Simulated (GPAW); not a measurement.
Consider Li2O (Fm-3m).

```xyz
3
Lattice="0.0000 2.3050 2.3050 2.3050 0.0000 2.3050 2.3050 2.3050 0.0000" Properties=species:S:1:pos:R:3 pbc="T T T"
O     0.0000    0.0000    0.0000
Li    3.4575    3.4575    3.4575
Li    1.1525    1.1525    1.1525
```

Absorber: atom 1, with 8 Li at 2.00 Å (cubic, site symmetry m-3m). Method: GPAW, PBE, full core hole (charged cell), 18-atom cell with 5.6 Å between holes, 4×4×4 k points, dipole transitions, Gaussian full width 0.9 eV up to 4 eV, rising linearly to 3.5 eV at 25 eV.

**Question.** Predict the near-edge structure at the O K edge.

Main maxima up to 24 eV above the zero (height): 2.0 eV (2.36), 7.2 eV (3.52), 13.5 eV (0.45) and 21.1 eV (1.26). A K edge sees empty p states on the absorber. The total-energy difference plus the lowest empty eigenvalue puts the zero at 540.39 eV. One term is added: -8.91 eV, since the hole is spin-paired here and a spin-polarised one costs that much less in the free atom (computed apart). The photon energy is then 531.48 eV. The functional and the charged cell's background leave an error of a few eV in such absolute values.

The O K spectrum (energy from the lowest empty level; intensity scaled to a mean of 1 over the first 20 eV):

```tsv
E (eV)	intensity
-2.0	0.00
-1.5	0.00
-1.0	0.00
-0.5	0.00
0.0	0.05
0.5	0.26
1.0	0.71
1.5	1.70
2.0	2.36
2.5	2.06
3.0	1.52
3.5	0.66
4.0	0.20
4.5	0.13
5.0	0.44
5.5	1.12
6.0	1.95
6.5	2.75
7.0	3.43
7.5	3.34
8.0	2.50
8.5	1.64
9.0	1.06
9.5	0.68
10.0	0.38
10.5	0.20
11.0	0.16
11.5	0.20
12.0	0.28
12.5	0.37
13.0	0.43
13.5	0.45
14.0	0.43
14.5	0.39
15.0	0.37
15.5	0.41
16.0	0.51
16.5	0.67
17.0	0.83
17.5	0.94
18.0	0.96
18.5	0.94
19.0	0.93
19.5	0.98
20.0	1.09
20.5	1.20
21.0	1.26
21.5	1.22
22.0	1.08
22.5	0.89
23.0	0.71
23.5	0.56
24.0	0.47
24.5	0.42
25.0	0.41
25.5	0.41
26.0	0.43
26.5	0.45
27.0	0.48
27.5	0.50
28.0	0.52
28.5	0.54
29.0	0.56
29.5	0.57
30.0	0.57
```

The holes are only 5.6 Å apart, so the shape is probably not converged with cell size; no larger cell was run here. The mesh is coarse (0.34 Å⁻¹ between points), so small maxima may be mesh ripples. Lifetime broadening is put in by hand, and intensities beyond about 20 eV depend on it and on the partial waves; weight that the partial waves miss at high energy is lost. The structure is a published determination, not relaxed.

Run times and hardware (GPAW, PBE, Li2O, cutoff 500 eV), all on 2 MPI ranks of Arm Neoverse V2, shared host:

| run | atoms | k-mesh | spectrum's k-mesh | empty bands | core hole | wall time |
| --- | --- | --- | --- | --- | --- | --- |
| SCF | 3 | 9×9×9 | – | – | – | 4 s |
| core-level spectrum | 18 | 3×3×3 | 4×4×4 | 90 | FCH | 2 min |

[Banner, clock and machine lines of the logs are left out without a mark of their own.]

[Logs are printed without paths, hosts, clocks, repeated set-up lines and the standing remarks that a program may print on its own settings, such as how far it seeks lower states.]

[Hosts, paths, dates, database ids (printed as entryN), source tags and the programs' standing remarks are cut or masked in the printed files.]

[Lists of maxima count a maximum above −3 eV only where it reaches 4 % of the highest in the window and stands out from its surroundings by 2 % of it (1.5 % where it reaches 55 %); shoulders and weaker maxima are passed over, and of the rest the first, up to two pre-edge ones and the few strongest are named.]
